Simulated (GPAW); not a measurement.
# Bands by layer and vacuum level of monolayer H-WTe2, part 5 of 5

Wanted: the bands by layer, the work function or ionisation potential, and valence spectra of monolayer H-WTe2. Spin–orbit coupling is left out of the bands unless a step names it.

GPAW 26.7.0; DFT, PBEsol, PAW datasets of GPAW, plane waves, scalar-relativistic.

So far, gap on the k-mesh (eV): step 2 (the crystal that the slab is cut from) 0.942.

**6. Other settings: mixer = [0.2, 10, 100]**

This step: DFT, PBEsol, PAW datasets of GPAW, plane waves, scalar-relativistic; changed: mixer = [0.2, 10, 100] (GPAW 26.7.0).

Some settings are changed to see whether the read-outs move.

run.py reads:

```python
import json
import numpy as np
from ase import Atoms
from ase.parallel import paropen
from gpaw import GPAW, PW, FermiDirac, Mixer, MixerDif, setup_paths

setup_paths.insert(0, '.')
atoms = Atoms(['Te', 'W', 'Te'],
              cell=[[3.479318, -0.0, 0.0], [-1.739659, 3.013178, 0.0], [0.0, 0.0, 18.587538]],
              scaled_positions=[[0.666667, 0.333333, 0.597547], [0.333333, 0.666667, 0.5], [0.666667, 0.333333, 0.402453]],
              pbc=(True, True, True))
params = dict(mode=PW(420),
              xc='PBEsol',
              kpts={'size': (12, 12, 1), 'gamma': True},
              occupations=FermiDirac(0.02),
              nbands=-8,
              maxiter=200,
              txt='gs.txt',
              mixer=Mixer(0.2, 10, 100))
atoms.calc = calc = GPAW(**params)
atoms.get_potential_energy()
ef = calc.get_fermi_level()
nk, ns = len(calc.get_ibz_k_points()), calc.get_number_of_spins()
out = dict(free=atoms.get_potential_energy(force_consistent=True), ef=ef, nel=calc.get_number_of_electrons(), cell=atoms.cell[:], frac=atoms.get_scaled_positions(wrap=False),
           eig=[[calc.get_eigenvalues(k, s) for k in range(nk)] for s in range(ns)], forces=atoms.get_forces(apply_constraint=False))
out['v'] = calc.get_electrostatic_potential().mean(axis=(0, 1))
dos = calc.dos(shift_fermi_level=False)
e = ef + np.arange(-30, 12, 0.05)
out['e'], out['dos'] = e - ef, dos.raw_dos(e, width=0.12)
with paropen('out.json', 'w') as f:
    json.dump(out, f, default=lambda a: a.tolist())
```

Started as:

```bash
gpaw-setup -f PBEsol Te > setup.log
gpaw-setup -f PBEsol W > setup.log
OMP_NUM_THREADS=1 mpirun -n 4 gpaw python run.py > run.log
```

Numbers of over 12 decimals in the logs are rounded to 6 here.

Log:

```text
__  _  _
 | _ |_)|_||  |
 |__||  | ||/\| - 26.7.0

units:  Angstrom and eV
cores:  4
OpenMP: True

Versions:

Paths:

Git-hashes:

OMP_NUM_THREADS: 1

Environment variables:
  GPAW_CPUPY:          False
  GPAW_DEBUG:          False
  GPAW_MPI_BACKEND:    cgpaw
  GPAW_MPI_OPTIONS:    None
  GPAW_NO_C_EXTENSION: False
  GPAW_NO_GPU_MPI:     False
  GPAW_TRACE:          False
  GPAW_USE_GPUS:       False

Input parameters:
  mode=PW(ecut=420.0),
  kpts=MonkhorstPack(size=(12, 12, 1), gamma=True),
  maxiter=200,
  mixer=Pulay(name='pulay', nmaxold=10, beta=0.2, weight=100, sigma=0.015, g_ss=None),
  nbands=-8,
  occupations=Occupations(name='fermi-dirac', width=0.02, fixmagmom=False),
  xc=XC(name='PBEsol')

Diagonalizing LCAO Hamiltonian
Converting LCAO to pw mode

           Te

        W

           Te

Atoms  # Å, Bohr magnetons
|   | symbol |         x |        y |         z |    initial magnetic moments |
|---|--------|-----------|----------|-----------|-----------------------------|
| 0 |     Te |  1.739661 | 1.004392 | 11.106928 | ( 0.0000,  0.0000,  0.0000) |
| 1 |      W | -0.000002 | 2.008786 |  9.293769 | ( 0.0000,  0.0000,  0.0000) |
| 2 |     Te |  1.739661 | 1.004392 |  7.480610 | ( 0.0000,  0.0000,  0.0000) |

Unit cell  # Å
| periodic |         x |         y |         z |   lengths |     angles |
|----------|-----------|-----------|-----------|-----------|------------|
|      yes |  3.479318 | -0.000000 |  0.000000 |  3.479318 |  90.000000 |
|      yes | -1.739659 |  3.013178 |  0.000000 |  3.479318 |  90.000000 |
|      yes |  0.000000 |  0.000000 | 18.587538 | 18.587538 | 119.999998 |

Number of symmetries: 2
Symmetry operations  # r_c * U_cc + t_c -> r_c
|   | kind |            matrix            |
|---|------|------------------------------|
| 0 |  E   |  1, 0, 0,  0, 1, 0,  0, 0, 1 |
| 1 |  σ   |  1, 0, 0,  0, 1, 0,  0, 0,-1 |

BZ-sampling:
  Number of BZ points: 144
  Number of IBZ points: 74

  Monkhorst-Pack size: [12, 12, 1]
  Monkhorst-Pack shift: [0.041667, 0.041667, 0.0]

K-points  # in reciprocal-cell coordinates
|     |                                coordinates |     weight |
|-----|--------------------------------------------|------------|
|   0 | ( -0.00000000,  -0.00000000,   0.00000000) | 0.00694444 |
|   1 | ( -0.00000000,   0.08333333,   0.00000000) | 0.01388889 |
|   2 | ( -0.00000000,   0.16666667,   0.00000000) | 0.01388889 |
|   3 | ( -0.00000000,   0.25000000,   0.00000000) | 0.01388889 |
|   4 | ( -0.00000000,   0.33333333,   0.00000000) | 0.01388889 |
|   5 | ( -0.00000000,   0.41666667,   0.00000000) | 0.01388889 |
|   6 | ( -0.00000000,   0.50000000,   0.00000000) | 0.00694444 |
|   7 | (  0.08333333,  -0.41666667,   0.00000000) | 0.01388889 |
|   8 | (  0.08333333,  -0.33333333,   0.00000000) | 0.01388889 |
|   9 | (  0.08333333,  -0.25000000,   0.00000000) | 0.01388889 |
| ... |                                            |            |
|  73 | (  0.50000000,   0.50000000,   0.00000000) | 0.00694444 |

Plane wave coefficients: 3827
Cutoff: 420.0 eV

Spin-components: 1 (collinear spins)
Bands:           21
Projectors:      16
Spin-degeneracy: 2
Datatype:        complex128

  Storage: CPU
  Wave functions: 93_911_328 bytes (23_477_832 per core)
  Projectors: 102_855_264 bytes (25_713_816 per core)

Parallelization:
  kpt:    4
  domain: 1
  band:   1

Density:
  Valence electrons: 26.0
  Components: 1
  Grid points: [18 18 90]
  Charge: 0.0  # |e|

Potential:
  Grid points: [18 18 90]

species:
  Te:
    name:    Tellurium
    Z:       52.0
    valence: 6
    core:    46
    charge:  0.0  # [|e|]
    compensation charges:
      type: gauss
      rc: 0.36  # [Å]
      lmax: 2
    cutoffs:
      filter: 2.09  # [Å]
      core: 3.17  # [Å]
    projectors
    | kind |    occ | energy [eV] | rcut [Å] |
    |------|--------|-------------|----------|
    |   5s |  2.000 |     -15.132 |    1.180 |
    |   5p |  4.000 |      -5.970 |    1.196 |
    |    s |        |      12.080 |    1.180 |
    |    p |        |      21.241 |    1.196 |
    |    d |        |       0.000 |    1.238 |

    Using partial waves for Te as LCAO basis

  W:
    name:    Tungsten
    Z:       74.0
    valence: 14
    core:    60
    charge:  0.0  # [|e|]
    compensation charges:
      type: gauss
      rc: 0.40  # [Å]
      lmax: 2
    cutoffs:
      filter: 2.36  # [Å]
      core: 3.02  # [Å]
    projectors
    | kind |    occ | energy [eV] | rcut [Å] |
    |------|--------|-------------|----------|
    |   5s |  2.000 |     -78.864 |    1.344 |
    |   6s |  2.000 |      -5.730 |    1.344 |
    |   5p |  6.000 |     -43.252 |    1.355 |
    |   6p |  0.000 |      -1.338 |    1.355 |
    |   5d |  4.000 |      -4.526 |    1.228 |
    |    d |        |      22.686 |    1.228 |

    Using partial waves for W as LCAO basis

Reference energy: -808066.588330  # eV

eigensolver:
  PPCG
  Converge bands: occupied
  niter=2

density mixing:
  Pulay-Mixer
  Linear mixing parameters: 0.2
  Old densities: 10
  Fourier metric: weight=100, sigma=0.015

occupation numbers:
  Fermi-Dirac:
    width: 0.0200  # eV

poisson solver:
  ecut: 3360.0  # eV

xc functional:
  name: PBEsol with 2 nearest neighbor stencil

Initialization done in: 1.549 s

convergence criteria:
- Maximum [total energy] change in last 3 cyles: 0.0005 eV / valence electron
- Maximum integral of absolute [dens]ity change: 0.0001 electrons / valence electron
- Maximum integral of absolute [eigenst]ate change: 4e-08 eV^2 / valence electron
maximum number of iterations: 200

SCF iterations
|iter     |     time |      energy | eigst |  dens |
|---------|----------|-------------|-------|-------|
|iter:   1|       0s |  -20.162523 | -0.04 |       |
|iter:   2|       2s |  -19.927252 | -1.45 | -1.18 |
|iter:   3|       5s |  -19.860452 | -2.24 | -1.33 |
|iter:   4|       8s |  -19.818550 | -2.29 | -1.44 |
|iter:   5|      11s |  -19.817869 | -3.04 | -1.88 |
|iter:   6|      14s |  -19.817864c| -3.33 | -2.38 |
|iter:   7|      17s |  -19.817056c| -3.86 | -2.58 |
|iter:   8|      20s |  -19.817051c| -4.87 | -3.48 |
|iter:   9|      23s |  -19.817052c| -5.53 | -3.73 |
|iter:  10|      26s |  -19.817052c| -6.15 | -4.48c|
|iter:  11|      28s |  -19.817052c| -6.59 | -4.53c|
|iter:  12|      31s |  -19.817052c| -7.03 | -4.93c|
|iter:  13|      34s |  -19.817052c| -7.41c| -5.45c|

Converged in 13 steps
SCF loop duration: 37.069 s (2.851 s/step)
Energy contributions relative to reference atoms: (reference = -808066.588330)

Energy contributions:
  Kinetic:          24.077948
  Coulomb:         -23.314767
  Zero:              0.073943
  External:          0.000000
  Xc:              -20.654176
  Entropy:          -0.000000
  Spinorbit:         0.000000
  ----------------------------
  Free energy:     -19.817052
  Extrapolated:    -19.817052

dipole moment: (3.114552, -1.798298, -0.000512)  # |e|*Ang

Fermi level: 0.971
Eigenvalues  # (at kpt = [-0.000, -0.000, 0.000])
| band index |      eig [eV] | occ [0-2] |
|------------|---------------|-----------|
|          0 |       -73.360 |     2.000 |
|        ... |               |           |
|          5 |       -11.825 |     2.000 |
|          6 |        -5.541 |     2.000 |
|          7 |        -1.903 |     2.000 |
|          8 |        -1.537 |     2.000 |
|          9 |        -1.537 |     2.000 |
|         10 |        -0.573 |     2.000 |
|         11 |        -0.573 |     2.000 |
|         12 |        -0.420 |     2.000 |
|         13 |         3.566 |     0.000 |
|         14 |         3.566 |     0.000 |
|         15 |         3.862 |     0.000 |
|         16 |         3.862 |     0.000 |
|         17 |         4.269 |     0.000 |
|         18 |         4.741 |     0.000 |
|         19 |         5.341 |     0.000 |
|         20 |         6.329 |     0.000 |

Gap: 1.252 eV
Transition (v -> c):
  (s=0, k=52, n=12, [0.33, 0.33, 0.00]) -> (s=0, k=52, n=13, [0.33, 0.33, 0.00])
No difference between direct/indirect transitions

Forces  # eV/Ang
|        x |        y |        z |
|----------|----------|----------|
| -0.00003 |  0.00002 | -0.01020 |  # Te   0
|  0.00005 | -0.00003 |  0.00000 |  # W    1
| -0.00003 |  0.00002 |  0.01020 |  # Te   2

Force computation time: 0.171  # s
```

Run time: 41 s. Hardware: 4 MPI ranks of Arm Neoverse V1, shared host; 2.7 min of CPU time.

This step gave:

- Fermi energy: 0.9713 eV

The DOS has structure finer than the step of the table below, so its rows give means over 0.5 eV, whole bins alone (the curve runs from -14.5 to 4.73 eV). Peaks (eV: height): -4.87: 3.69, -3.67: 3.85, -2.47: 3.48, -1.67: 4.51, -0.47: 3.60, 2.13: 5.95, 3.93: 4.03.

The DOS by E, zero at the valence-band maximum; means over each step:

```
E (eV)  DOS (states/eV/cell)
 -14.0                     0
 -13.5                0.0451
 -13.0                 0.452
 -12.5                 0.511
 -12.0                  1.06
 -11.5                  1.59
 -11.0                  2.42
 -10.5                  1.90
 -10.0                0.0252
  -9.5                     0
  -9.0                     0
  -8.5                     0
  -8.0                     0
  -7.5                     0
  -7.0                     0
  -6.5                0.0155
  -6.0                 0.674
  -5.5                  1.52
  -5.0                  2.35
  -4.5                  1.45
  -4.0                  2.26
  -3.5                  2.47
  -3.0                  2.35
  -2.5                  2.63
  -2.0                  2.46
  -1.5                  3.91
  -1.0                  2.44
  -0.5                  3.03
   0.0                 0.434
   0.5                2.4e-4
   1.0                 0.101
   1.5                  2.38
   2.0                  3.83
   2.5                  3.52
   3.0                  1.51
   3.5                  2.05
   4.0                  3.26
```

Side by side:

```
                                                                quantity  this run  base run  difference
                                   ionisation potential, upper face (eV)    4.7583    4.7584     -1.0e-4
upper vacuum level less the lowest empty level (Kohn–Sham affinity) (eV)    3.5063    3.5064     -1.0e-4
                                                  gap on the k-mesh (eV)    1.2520    1.2520     -7.9e-6
```

The ionisation potential, upper vacuum level less the lowest empty level (Kohn–Sham affinity) and gap on the k-mesh move by 0.00 eV at most against the base run, and the converged energy is the same to the last digits.

**7. What came out**

| Property | Result |
| --- | --- |
| ionisation potential | 4.76 eV |
| electron affinity (Kohn–Sham) | 3.51 eV |

**Reading.** The valence top of monolayer H-WTe2 lies 4.76 eV below the vacuum and the lowest empty level 3.51 eV. The gap on the path is direct at K. The scalar-relativistic gap is 0.31 eV wider than in the crystal as given, the usual direction, since the bands that disperse along the stacking narrow in few sheets; relaxation of the sheet may add to it. The structure comes from a computed Materials Project entry, not from a measurement. This polytype is metastable: WTe2 sheets take the distorted T′ form. Spin–orbit coupling is left out, which matters for the heavy atoms here. The affinity uses the Kohn–Sham gap, which is too small, so the true affinity is lower and the true ionisation potential usually higher.

[Logs are printed without paths, hosts, clocks, repeated set-up lines and the standing remarks that a program may print on its own settings, such as how far it seeks lower states.]

[Hosts, paths, dates, database ids (printed as entryN), source tags and the programs' standing remarks are cut or masked in the printed files.]

[Maps of the electrostatic potential energy from the unnamed code leave out the sawtooth potential of an applied field or a dipole correction, so their vacuum need not be flat; work functions include it.]
